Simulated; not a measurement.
# V_Mg in Li6MgBr8 (Fm-3m), charge +1

How does the lattice of Li6MgBr8 (Fm-3m) respond to V_Mg at charge +1, and which states lie at the filling edge? The model is a cell of 60 host atoms with 1 Mg taken out.

Method: plane-wave PAW DFT, PBEsol; relaxation and single points of a defect supercell at fixed charge in a uniform background.

## Step 1: The structure

The cell holds 59 atoms: 24 Li, 3 Mg and 32 Br. Cell: a = 10.847 Å, b = 10.847 Å, c = 10.847 Å, α = 90.0°, β = 90.0°, γ = 90.0°. It derives from Li6MgBr8 (space group Fm-3m). Nearest the centre at fractional (0.500, 0.000, 0.500): Br54 at 2.66 Å, Br46 at 2.66 Å, Br40 at 2.66 Å, Br38 at 2.66 Å, Br50 at 2.66 Å, Br59 at 2.66 Å, Li3 at 3.84 Å, Li7 at 3.84 Å. The cell carries charge +1.

Screening for the image-charge correction: ε∞ = 3.52, ε0 = 11.03, from a response run on this crystal (DFPT, PBEsol) at that run's own cell.

The cell's shortest repeat is 10.8 Å.

Spin is on, and the cell's moment is fixed at 1 μB.

## Step 2: Relaxation, PBEsol

Each atom starts 0.05 Å or so off its site in a random direction: a symmetric start keeps its symmetry, and would miss off-centre moves and Jahn–Teller distortions. Forces are taken at one point at (¼, ¼, ¼). The cell holds 1 electron fewer than the neutral one, with a uniform background that keeps it neutral on the whole. The electron count is odd, so at least one spin is unpaired; this run locks the moment at 1 μB.

The input, qp1_M1.relax/input.yaml:

```yaml
crystal:
  lattice:
    - [10.84714592, 0.0, 0.0]
    - [0.0, 10.84714592, 0.0]
    - [0.0, 0.0, 10.84714592]
  atoms:
    - { symbol: Li, position: [0.25, 0.0, 0.25] }
    - { symbol: Li, position: [0.25, 0.5, 0.75] }
    - { symbol: Li, position: [0.75, 0.0, 0.75] }
    - { symbol: Li, position: [0.75, 0.5, 0.25] }
    - { symbol: Li, position: [0.0, 0.25, 0.25] }
    - { symbol: Li, position: [0.0, 0.75, 0.75] }
    - { symbol: Li, position: [0.5, 0.25, 0.75] }
    - { symbol: Li, position: [0.5, 0.75, 0.25] }
    - { symbol: Li, position: [0.0, 0.25, 0.75] }
    - { symbol: Li, position: [0.0, 0.75, 0.25] }
    - { symbol: Li, position: [0.5, 0.25, 0.25] }
    - { symbol: Li, position: [0.5, 0.75, 0.75] }
    - { symbol: Li, position: [0.25, 0.0, 0.75] }
    - { symbol: Li, position: [0.25, 0.5, 0.25] }
    - { symbol: Li, position: [0.75, 0.0, 0.25] }
    - { symbol: Li, position: [0.75, 0.5, 0.75] }
    - { symbol: Li, position: [0.25, 0.25, 0.0] }
    - { symbol: Li, position: [0.25, 0.75, 0.5] }
    - { symbol: Li, position: [0.75, 0.25, 0.5] }
    - { symbol: Li, position: [0.75, 0.75, 0.0] }
    - { symbol: Li, position: [0.25, 0.25, 0.5] }
    - { symbol: Li, position: [0.25, 0.75, 0.0] }
    - { symbol: Li, position: [0.75, 0.25, 0.0] }
    - { symbol: Li, position: [0.75, 0.75, 0.5] }
    - { symbol: Mg, position: [0.0, 0.0, 0.0] }
    - { symbol: Mg, position: [0.0, 0.5, 0.5] }
    - { symbol: Mg, position: [0.5, 0.0, 0.5] }
    - { symbol: Mg, position: [0.5, 0.5, 0.0] }
    - { symbol: Br, position: [0.25, 0.25, 0.25] }
    - { symbol: Br, position: [0.25, 0.75, 0.75] }
    - { symbol: Br, position: [0.75, 0.25, 0.75] }
    - { symbol: Br, position: [0.75, 0.75, 0.25] }
    - { symbol: Br, position: [0.25, 0.25, 0.75] }
    - { symbol: Br, position: [0.25, 0.75, 0.25] }
    - { symbol: Br, position: [0.75, 0.25, 0.25] }
    - { symbol: Br, position: [0.75, 0.75, 0.75] }
    - { symbol: Br, position: [0.0, 0.24494824, 0.0] }
    - { symbol: Br, position: [0.0, 0.74494824, 0.5] }
    - { symbol: Br, position: [0.5, 0.24494824, 0.5] }
    - { symbol: Br, position: [0.5, 0.74494824, 0.0] }
    - { symbol: Br, position: [0.25505176, 0.0, 0.5] }
    - { symbol: Br, position: [0.25505176, 0.5, 0.0] }
    - { symbol: Br, position: [0.75505176, 0.0, 0.0] }
    - { symbol: Br, position: [0.75505176, 0.5, 0.5] }
    - { symbol: Br, position: [0.24494824, 0.0, 0.0] }
    - { symbol: Br, position: [0.24494824, 0.5, 0.5] }
    - { symbol: Br, position: [0.74494824, 0.0, 0.5] }
    - { symbol: Br, position: [0.74494824, 0.5, 0.0] }
    - { symbol: Br, position: [0.0, 0.0, 0.75505176] }
    - { symbol: Br, position: [0.0, 0.5, 0.25505176] }
    - { symbol: Br, position: [0.5, 0.0, 0.25505176] }
    - { symbol: Br, position: [0.5, 0.5, 0.75505176] }
    - { symbol: Br, position: [0.0, 0.0, 0.24494824] }
    - { symbol: Br, position: [0.0, 0.5, 0.74494824] }
    - { symbol: Br, position: [0.5, 0.0, 0.74494824] }
    - { symbol: Br, position: [0.5, 0.5, 0.24494824] }
    - { symbol: Br, position: [0.0, 0.25505176, 0.5] }
    - { symbol: Br, position: [0.0, 0.75505176, 0.0] }
    - { symbol: Br, position: [0.5, 0.25505176, 0.0] }
    - { symbol: Br, position: [0.5, 0.75505176, 0.5] }
  supercell: [1, 1, 1]
  defects: [{ vacancy: 26 }]
total_charge: 1
basis:
  ecutwfc: 420
  xc_grid: 2
hamiltonian:
  xc: pbesol
kpoints:
  mp_grid: { grid: [1, 1, 1], shift: [0.25, 0.25, 0.25] }
magnetization:
  spin_polarized: true
  initial_magnetization: 1
  spin_locking: { lock_magnetization: hard }
scf:
  occupations: { method: fixed }
  max_iter: 60
output:
  forces: true
  charged_corrections: { epsilon: 3.52, static_epsilon: 11.03 }
relax:
  f_tol: 0.02
  max_steps: 80
  random_displacement: { amplitude: 0.05, seed: 5205 }
checkpoint:
  write: "../qp1_M1.relax.run"
  compress: false
  write_wavefunctions: true
  write_every: 100000
```

Command:

```sh
> dft run input.yaml --threads 4 --pin off --max-ram 7536MiB --backend cpu --events-out ev --progress --plain --runs-dir out
```

Numbers of over 12 decimals in the logs are rounded to 6 here.

Log:

```text
[... repeated set-up lines and file paths are left out, and long positions are rounded to six places ...]
Engine: dft, x86_64-unknown-linux-gnu
Pseudopotentials: kind: paw
Pseudopotential: Li, paw, valence charge 3, recommended cutoff 420 eV (normal), Li.paw
Pseudopotential: Mg, paw, valence charge 10, recommended cutoff 420 eV (normal), Mg.paw
Pseudopotential: Br, paw, valence charge 7, recommended cutoff 420 eV (normal), Br.paw
Functional definition: PBEsol
  exchange = pbesol_x
  correlation = pbesol_c
Crystal: 59 atoms, lattice volume = 1276.281 Å³
Basis set: ecut = 420 eV, 24885 PW (Γ), exchange–correlation on 150×150×150 points (8 copies of the dense FFT grid, shifted against one another)
Bands: 222, of which v1, the nominal top of the filled ones, is band 163 counted from 1 (162 counted from 0)
Symmetry: 1 space group operations
k-points: 1
Non-local potential: Li, projectors of the file, l = 0: 3, l = 1: 2, l = 2: 1
Non-local potential: Mg, projectors of the file, l = 0: 3, l = 1: 2, l = 2: 1
Non-local potential: Br, projectors of the file, l = 0: 2, l = 1: 2, l = 2: 2
PAW form: soft (Blöchl's): semilocal exchange-correlation on the pseudo side does not see the compensation charge
PAW frozen core: Mg, regenerated for the run's functional, and the local potential with it (the file was generated under x = pbe(κ = 0.804, μ = 0.219515), c = pbe(β = 0.066725))
PAW frozen core: Br, regenerated for the run's functional, and the local potential with it (the file was generated under x = pbe(κ = 0.804, μ = 0.219515), c = pbe(β = 0.066725))
PAW one-centre angular grid: Li, 110 points (default); XC on 64 Gauss nodes
PAW one-centre angular grid: Mg, 110 points (default); XC on 64 Gauss nodes
PAW one-centre angular grid: Br, 110 points (default); XC on 64 Gauss nodes
Initial density: superposition of atomic densities (chi_scale 0.1, normalization cell, long waves kept (reshape's long-wave potential 0.38 eV rms))
Starting moments: Σ|m| = 1 μB on 59 of 59 sites
Initial wavefunctions: pseudopotential atomic-orbital guess
Functional: x = pbesol(κ = 0.804, μ = 0.123457), c = pbesol(β = 0.046)
SCF iter   1: F=—  HF=-98273.066912 eV  |F-HF|=—  |Δ(HF+E_count)|=         —  Δρ=1.96e-2 (↑1.72e-2 ↓1.96e-2)  dr2=3.23e1  dr2_m=8.36e-2  M=1.000 μB ∫|m|=1.023 μB  β_m=0.30  ethr=3.10e-3  ⟨swp⟩=6.0  Hψ=1450  notcnv=0  defer=114
preconditioner: auto → Resta (q_TF=auto, 2.172 Å⁻¹)  ε∞=3.0  [insulator: Δε(μ)=0.043 eV  Ē_g=11.648 eV  n_scr=250 (ndim 8)  ℏωp=16.5 eV  f_vac=0.002  ε∞_Penn≈3.0]
spin=Collinear: Resta preconditioning applied to the charge; magnetization (m = ρ↑ − ρ↓) channel mixes plain (no charge-response kernel on spin).
SCF iter   2: F=—  HF=-98267.142898 eV  |F-HF|=—  |Δ(HF+E_count)|=    5.92e0  Δρ=1.41e-2 (↑1.21e-2 ↓1.41e-2)  dr2=1.60e1  dr2_m=5.51e-2  M=1.000 μB ∫|m|=1.032 μB  β_m=0.47  ethr=3.10e-3  ⟨swp⟩=2.5  Hψ=797  notcnv=0  defer=113
SCF iter   3: F=—  HF=-98265.734055 eV  |F-HF|=—  |Δ(HF+E_count)|=    1.41e0  Δρ=1.17e-2 (↑9.33e-3 ↓1.17e-2)  dr2=1.38e1  dr2_m=7.17e-2  M=1.000 μB ∫|m|=1.075 μB  β_m=0.44  ethr=3.10e-3  ⟨swp⟩=2.5  Hψ=740  notcnv=0  defer=115
SCF iter   4: F=—  HF=-98264.431323 eV  |F-HF|=—  |Δ(HF+E_count)|=    1.30e0  Δρ=6.89e-3 (↑5.22e-3 ↓6.89e-3)  dr2=4.91e0  dr2_m=5.01e-2  M=1.000 μB ∫|m|=1.994 μB  β_m=0.50  ethr=3.10e-3  ⟨swp⟩=2.5  Hψ=347  notcnv=0  defer=115
SCF iter   5: F=—  HF=-98263.849736 eV  |F-HF|=—  |Δ(HF+E_count)|=   5.82e-1  Δρ=6.78e-3 (↑4.87e-3 ↓6.78e-3)  dr2=4.67e0  dr2_m=4.18e-2  M=1.000 μB ∫|m|=1.195 μB  β_m=0.64  ethr=1.51e-3  ⟨swp⟩=1.5  Hψ=462  notcnv=0  defer=115
SCF iter   6: F=—  HF=-98264.289460 eV  |F-HF|=—  |Δ(HF+E_count)|=   4.40e-1  Δρ=9.05e-3 (↑5.66e-3 ↓9.05e-3)  dr2=8.17e0  dr2_m=8.89e-2  M=1.000 μB ∫|m|=1.132 μB  β_m=0.48  ethr=1.44e-3  ⟨swp⟩=2.5  Hψ=532  notcnv=0  defer=115
SCF iter   7: F=—  HF=-98263.804959 eV  |F-HF|=—  |Δ(HF+E_count)|=   4.85e-1  Δρ=7.28e-3 (↑4.98e-3 ↓7.28e-3)  dr2=5.52e0  dr2_m=6.25e-2  M=1.000 μB ∫|m|=1.146 μB  β_m=0.65  ethr=1.44e-3  ⟨swp⟩=1.0  Hψ=460  notcnv=0  defer=114
SCF iter   8: F=—  HF=-98263.671586 eV  |F-HF|=—  |Δ(HF+E_count)|=   1.33e-1  Δρ=5.36e-3 (↑5.26e-3 ↓5.36e-3)  dr2=3.56e0  dr2_m=3.82e-2  M=1.000 μB ∫|m|=1.497 μB  β_m=0.43  ethr=1.44e-3  ⟨swp⟩=1.0  Hψ=334  notcnv=0  defer=110
SCF iter   9: F=—  HF=-98263.503738 eV  |F-HF|=—  |Δ(HF+E_count)|=   1.68e-1  Δρ=3.18e-3 (↑1.62e-3 ↓3.18e-3)  dr2=6.27e-1  dr2_m=2.38e-2  M=1.000 μB ∫|m|=2.115 μB  β_m=0.58  ethr=1.10e-3  ⟨swp⟩=1.0  Hψ=334  notcnv=0  defer=110
SCF iter  10: F=—  HF=-98263.469080 eV  |F-HF|=—  |Δ(HF+E_count)|=   3.47e-2  Δρ=2.92e-3 (↑1.22e-3 ↓2.92e-3)  dr2=4.59e-1  dr2_m=1.88e-2  M=1.000 μB ∫|m|=2.013 μB  β_m=0.51  ethr=1.93e-4  ⟨swp⟩=1.5  Hψ=337  notcnv=0  defer=115
SCF iter  11: F=—  HF=-98263.535882 eV  |F-HF|=—  |Δ(HF+E_count)|=   6.68e-2  Δρ=5.30e-3 (↑4.00e-3 ↓5.30e-3)  dr2=2.01e0  dr2_m=1.00e-1  M=1.000 μB ∫|m|=2.114 μB  β_m=0.35  ethr=1.41e-4  ⟨swp⟩=2.0  Hψ=498  notcnv=0  defer=115  recentre
SCF iter  12: F=—  HF=-98263.464922 eV  |F-HF|=—  |Δ(HF+E_count)|=   7.10e-2  Δρ=4.20e-3 (↑4.20e-3 ↓1.53e-3)  dr2=9.85e-1  dr2_m=4.37e-2  M=1.000 μB ∫|m|=2.065 μB  β_m=0.27  ethr=1.41e-4  ⟨swp⟩=1.5  Hψ=398  notcnv=0  defer=113
SCF iter  13: F=—  HF=-98263.462795 eV  |F-HF|=—  |Δ(HF+E_count)|=   2.13e-3  Δρ=1.69e-3 (↑9.90e-4 ↓1.69e-3)  dr2=1.64e-1  dr2_m=9.55e-3  M=1.000 μB ∫|m|=2.279 μB  β_m=0.15  ethr=1.41e-4  ⟨swp⟩=1.0  Hψ=334  notcnv=0  defer=111
SCF iter  14: F=—  HF=-98263.460774 eV  |F-HF|=—  |Δ(HF+E_count)|=   2.02e-3  Δρ=3.22e-3 (↑3.22e-3 ↓1.20e-3)  dr2=4.53e-1  dr2_m=3.41e-2  M=1.000 μB ∫|m|=2.408 μB  β_m=0.20  ethr=5.03e-5  ⟨swp⟩=1.5  Hψ=433  notcnv=0  defer=113  recentre
SCF iter  15: F=—  HF=-98263.456401 eV  |F-HF|=—  |Δ(HF+E_count)|=   4.37e-3  Δρ=1.20e-3 (↑6.12e-4 ↓1.20e-3)  dr2=3.94e-2  dr2_m=6.80e-3  M=1.000 μB ∫|m|=2.320 μB  β_m=0.07  ethr=5.03e-5  ⟨swp⟩=1.0  Hψ=334  notcnv=0  defer=113
SCF iter  16: F=—  HF=-98263.465384 eV  |F-HF|=—  |Δ(HF+E_count)|=   8.98e-3  Δρ=4.42e-3 (↑4.42e-3 ↓1.13e-3)  dr2=9.14e-1  dr2_m=5.43e-2  M=1.000 μB ∫|m|=2.231 μB  β_m=0.27  ethr=1.21e-5  ⟨swp⟩=2.0  Hψ=434  notcnv=0  defer=115  recentre
SCF iter  17: F=—  HF=-98263.471167 eV  |F-HF|=—  |Δ(HF+E_count)|=   5.78e-3  Δρ=4.50e-3 (↑4.50e-3 ↓1.15e-3)  dr2=7.72e-1  dr2_m=6.83e-2  M=1.000 μB ∫|m|=2.416 μB  β_m=0.08  ethr=1.21e-5  ⟨swp⟩=2.0  Hψ=432  notcnv=0  defer=114
SCF iter  18: F=—  HF=-98263.481668 eV  |F-HF|=—  |Δ(HF+E_count)|=   1.05e-2  Δρ=4.10e-3 (↑4.10e-3 ↓1.05e-3)  dr2=7.38e-1  dr2_m=4.88e-2  M=1.000 μB ∫|m|=2.469 μB  β_m=0.69  ethr=1.21e-5  ⟨swp⟩=2.5  Hψ=533  notcnv=0  defer=115
[...]
SCF iter  43: F=-98263.467510 eV  HF=-98263.467511 eV  |F-HF|=4.17e-7  |Δ(HF+E_count)|=   7.41e-9  Δρ=3.75e-6 (↑3.75e-6 ↓5.16e-7)  dr2=5.24e-7  dr2_m=4.50e-8  M=1.000 μB ∫|m|=2.446 μB  ethr=4.29e-10  ⟨swp⟩=2.0  Hψ=702  notcnv=0
SCF 1 converged in 43 iterations: F = -98263.467510 eV  dr2 = 5.24e-7
  greatest PAW one-centre occupation: 1.000 electrons in one spin orbital (limit 2), on the Mg atom at site 26 (counted from 0), in its partial waves of l = 0
relax step   1: F+E_penalty+E_count = -98263.46751015 eV  Δ(F+E_penalty+E_count) = +0.000e0 eV  max|allowed force component| = 2.629e-1 eV/Å  Δτ_max = 0.0000 Å  (43 SCF iters, dr2 threshold 1.00e-5 eV, accepted)
[... the SCF cycles and remarks between the steps are left out from here to the last step ...]
relax step   2: F+E_penalty+E_count = -98263.53884220 eV  Δ(F+E_penalty+E_count) = -7.133e-2 eV  max|allowed force component| = 2.754e-1 eV/Å  Δτ_max = 0.1920 Å  (14 SCF iters, dr2 threshold 4.32e-6 eV, accepted)
relax step   3: F+E_penalty+E_count = -98263.73033970 eV  Δ(F+E_penalty+E_count) = -1.915e-1 eV  max|allowed force component| = 9.285e-2 eV/Å  Δτ_max = 0.2000 Å  (13 SCF iters, dr2 threshold 4.74e-6 eV, accepted)
relax step   4: F+E_penalty+E_count = -98263.75425108 eV  Δ(F+E_penalty+E_count) = -2.391e-2 eV  max|allowed force component| = 6.009e-2 eV/Å  Δτ_max = 0.0625 Å  (12 SCF iters, dr2 threshold 9.80e-7 eV, accepted)
relax step   5: F+E_penalty+E_count = -98263.76704762 eV  Δ(F+E_penalty+E_count) = -1.280e-2 eV  max|allowed force component| = 4.506e-2 eV/Å  Δτ_max = 0.0535 Å  (11 SCF iters, dr2 threshold 4.11e-7 eV, accepted)
relax step   6: F+E_penalty+E_count = -98263.77966239 eV  Δ(F+E_penalty+E_count) = -1.261e-2 eV  max|allowed force component| = 3.964e-2 eV/Å  Δτ_max = 0.1511 Å  (13 SCF iters, dr2 threshold 8.50e-7 eV, accepted)
relax step   7: F+E_penalty+E_count = -98263.78385852 eV  Δ(F+E_penalty+E_count) = -4.196e-3 eV  max|allowed force component| = 8.298e-3 eV/Å  Δτ_max = 0.0277 Å  (9 SCF iters, dr2 threshold 8.84e-7 eV, accepted)
iter 1 solved again at ethr=4.11e-11 eV; its pass at ethr=3.10e-3 eV (dr2=1.33e-7 eV) is discarded
SCF iter   1: F=—  HF=-98263.783859 eV  |F-HF|=—  |Δ(HF+E_count)|=         —  Δρ=1.66e-6 (↑1.18e-6 ↓1.66e-6)  dr2=1.33e-7  dr2_m=6.49e-9  M=1.000 μB ∫|m|=2.790 μB  β_m=0.30  ethr=4.11e-11  ⟨swp⟩=1.0  Hψ=1022  notcnv=0  defer=110
SCF iter   2: F=—  HF=-98263.783859 eV  |F-HF|=—  |Δ(HF+E_count)|=   1.05e-8  Δρ=1.47e-6 (↑1.47e-6 ↓9.37e-7)  dr2=1.02e-7  dr2_m=6.16e-9  M=1.000 μB ∫|m|=2.790 μB  β_m=0.36  ethr=4.11e-11  ⟨swp⟩=1.5  Hψ=339  notcnv=0  defer=110
SCF iter   3: F=—  HF=-98263.783859 eV  |F-HF|=—  |Δ(HF+E_count)|=   3.22e-8  Δρ=4.33e-6 (↑4.33e-6 ↓6.47e-7)  dr2=7.54e-7  dr2_m=5.36e-8  M=1.000 μB ∫|m|=2.790 μB  β_m=0.25  ethr=3.08e-11  ⟨swp⟩=3.0  Hψ=967  notcnv=0  recentre
SCF iter   4: F=-98263.783859 eV  HF=-98263.783859 eV  |F-HF|=8.79e-9  |Δ(HF+E_count)|=   9.60e-9  Δρ=4.69e-7 (↑4.69e-7 ↓4.67e-7)  dr2=1.39e-8  dr2_m=5.17e-10  M=1.000 μB ∫|m|=2.790 μB  ethr=3.08e-11  ⟨swp⟩=2.0  Hψ=887  notcnv=0
SCF 8 converged in 4 iterations: F = -98263.783859 eV  dr2 = 1.39e-8
relax step   8: F+E_penalty+E_count = -98263.78385859 eV  Δ(F+E_penalty+E_count) = -6.445e-8 eV  max|allowed force component| = 8.253e-3 eV/Å  Δτ_max = 0.0000 Å  (4 SCF iters, accepted)
NSCF: frozen V_eff on 1 k-points
the band table was solved once a step of the walk had ended and its energy, with any forces and stress, was formed, with the checks that follow a solve (2499 applications of the Hamiltonian). They found nothing against the state; [...]
SCF converged after 4 iterations
Magnetization: 1.0000 μB (163.0000 up, 162.0000 down)
Absolute magnetization: 2.7441 μB (∫|ρ↑−ρ↓|, with the PAW one-centre terms)
Spin contamination: 1.0031 ħ² per cell (⟨S²⟩ above its minimum at these occupations)
Per-site moments (μB) at R_I (Å): [(-0.000410809, 1.094480), (0.000104908, 1.112502), (-0.000410108, 1.094362), [... 56 left out ...]
Free energy (F): -98263.783859 eV
Harris-Foulkes:  -98263.783859 eV  (|F-HF|=8.79e-9)
Internal energy: -98263.783859 eV  (E = F + TS)
E sigma→0 (E₀):  -98263.783859 eV
Fermi energy:    2.252873 (↑ 2.252873, ↓ 2.198824) eV
--- Per-component energies (eV) ---
  E_band       = -3661.294743
  E_kinetic    = 5022.321151
  E_local      = -15398.233149  (includes V_loc(G=0)·N_el)
  E_nonlocal   = 1750.258981
  E_hartree    = 4738.208624
  E_xc         = -8716.430054
  E_vxc        = -3773.941082  (∫ρ·V_xc dr)
  E_paw        = -71806.659013  (= ΣΔE_a)
  E_vpaw       = -738.117550  (= ΣTr[D̂ρ^β])
  E_aug_tail   = 0.000347  (compensation charges beyond the density's cutoff)
  E_ewald      = -13856.379983
  E_core_change = 3.129237  (= ΣΔE_core)
  E_smearing   = -0.000000  (= −TS)
  E_closure    = 0.000000  (closes the sum)
  E_deformation_potential = 10.571790  (in the stress; not in F)
  Σ components = -98263.783859   (vs F -98263.783859, Δ=0.00e0)
--- Forces (eV/Å), atoms counted from 1 ---
  atom   1  Li     0.00150114     0.00655773     0.00071566
  atom   2  Li     0.00304663     0.00251814     0.00129511
  atom   3  Li     0.00002976    -0.00331168     0.00070620
  [... 17 atoms left out ...]
  atom  21  Li     0.00210582    -0.00175973    -0.00379995
  [... 2 atoms left out ...]
  atom  24  Li    -0.00166203     0.00109129     0.00166949
  [... 13 atoms left out ...]
  atom  38  Br    -0.00117190    -0.00172093    -0.00825242
  [... 1 atom left out ...]
  atom  40  Br     0.00489097     0.00099819     0.00157273
  [... 5 atoms left out ...]
  atom  46  Br    -0.00277087    -0.00277894     0.00025523
  [... 3 atoms left out ...]
  atom  50  Br     0.00035200     0.00817888     0.00190547
  [... 3 atoms left out ...]
  atom  54  Br    -0.00110929    -0.00385426     0.00067439
  [... 4 atoms left out ...]
  atom  59  Br     0.00002941    -0.00090229     0.00505413
  max |Σ_I F_I| component: 2.33e-5 eV/Å
--- Charged-cell corrections in eV (Makov–Payne, q = +1.000 e, ε = 11.030) ---
  F (periodic)     = -98263.783859  (uncorrected; the corrections below are reported, never added to it)
  E_corr1          = +0.170740  (monopole, q²α_M/2εL)
  F Makov-Payne    = -98263.613118  (F + E_corr1; no measured alignment; for a localised charge, not one spread in a band: unchecked)
  no potential alignment in this run, which stands beside a crystal: run the host's input off dft write-host-input, and read the two finished runs by dft place-levels (neither reads a slab, a wire or a sheet, whose cell leaves a vacuum)
--- Band table (eV) ---
  k-point 0 ↑: bands = ["-71.5572", "-71.4982", "-71.4967", "-41.6253", [... 214 left out ...] "10.8626", "10.9444", "10.9459", "10.9876"]
  k-point 0 ↓: bands = ["-71.5572", "-71.4983", "-71.4969", "-41.6244", [... 214 left out ...] "10.8890", "10.9559", "10.9580", "10.9983"]
--- Relaxed structure (8 steps of the walk, 8 accepted, 0 SCFs on fresh bases) ---
  F+E_penalty+E_count = -98263.78385859 eV   max|allowed force component| = 8.253e-3 eV/Å
  atoms:
    - { symbol: Li, position: [0.246382, -0.005274, 0.256161] }
    - { symbol: Li, position: [0.249000, 0.502292, 0.749070] }
    - { symbol: Li, position: [0.753067, 0.005231, 0.743669] }
    [... 17 atoms left out ...]
    - { symbol: Li, position: [0.248013, 0.244527, 0.505124] }
    [... 2 atoms left out ...]
    - { symbol: Li, position: [0.751569, 0.755679, 0.494927] }
    [... 13 atoms left out ...]
    - { symbol: Br, position: [0.501084, 0.216721, 0.522702] }
    [... 1 atom left out ...]
    - { symbol: Br, position: [0.233473, 0.000471, 0.500360] }
    [... 5 atoms left out ...]
    - { symbol: Br, position: [0.765978, -0.000274, 0.499491] }
    [... 3 atoms left out ...]
    - { symbol: Br, position: [0.498425, -0.022583, 0.282907] }
    [... 3 atoms left out ...]
    - { symbol: Br, position: [0.501113, 0.022561, 0.716839] }
    [... 4 atoms left out ...]
    - { symbol: Br, position: [0.498500, 0.783502, 0.477295] }
```

Run time: 2 min. Hardware: 4 threads of Intel Xeon 6975P-C (Granite Rapids), shared host; peak memory 3 GiB.

Step by step:

```
step  energy less that of the first step (eV)  largest force component (eV/Å)
   1                                   0.0000                          0.2629
   2                                  -0.0713                          0.2754
   3                                  -0.2628                          0.0929
   4                                  -0.2867                          0.0601
   5                                  -0.2995                          0.0451
   6                                  -0.3122                          0.0396
   7                                  -0.3163                          0.0083
   8                                  -0.3163                          0.0083
```

The atoms that moved most (Å, from the sites as typed, ahead of the random displacement, the mean shift of all atoms taken out):

| atom | dx | dy | dz | length |
| --- | --- | --- | --- | --- |
| Br59 | -0.014 | 0.308 | -0.246 | 0.394 |
| Br38 | 0.014 | -0.307 | 0.247 | 0.394 |
| Br54 | 0.014 | 0.244 | -0.305 | 0.391 |
| Br50 | -0.015 | -0.246 | 0.302 | 0.390 |
| Br40 | -0.232 | 0.005 | 0.004 | 0.232 |
| Br46 | 0.230 | -0.004 | -0.005 | 0.230 |
| Li8 | -0.023 | -0.120 | -0.121 | 0.172 |
| Li7 | 0.021 | 0.120 | 0.119 | 0.171 |

The largest force component ends at 0.0083 eV/Å, within the tolerance of 0.02 eV/Å. The energy fell by 0.32 eV, counted from the randomly displaced start.

The atoms nearest to the centre after the run:

```csv
atom,distance (Å)
Br59,2.361
Br38,2.364
Br54,2.365
Br50,2.368
Br46,2.885
Br40,2.891
Li15,3.804
Li24,3.804
Li13,3.807
Li21,3.809
Li3,3.811
Li19,3.814
Li18,3.816
Li1,3.817
Li12,3.853
Li11,3.856
```

[end of part 1 of 2]

[Logs are printed without paths, hosts, clocks, repeated set-up lines and the standing remarks that a program may print on its own settings, such as how far it seeks lower states.]

[Hosts, paths, dates, database ids (printed as entryN), source tags and the programs' standing remarks are cut or masked in the printed files.]

[A defect's name tells the site on which it was built; relaxed atoms can leave that site.]

[For some hosts the program warned that the k-mesh of the response run may be too coarse for force constants and the static dielectric constant; such warnings are not shown here.]
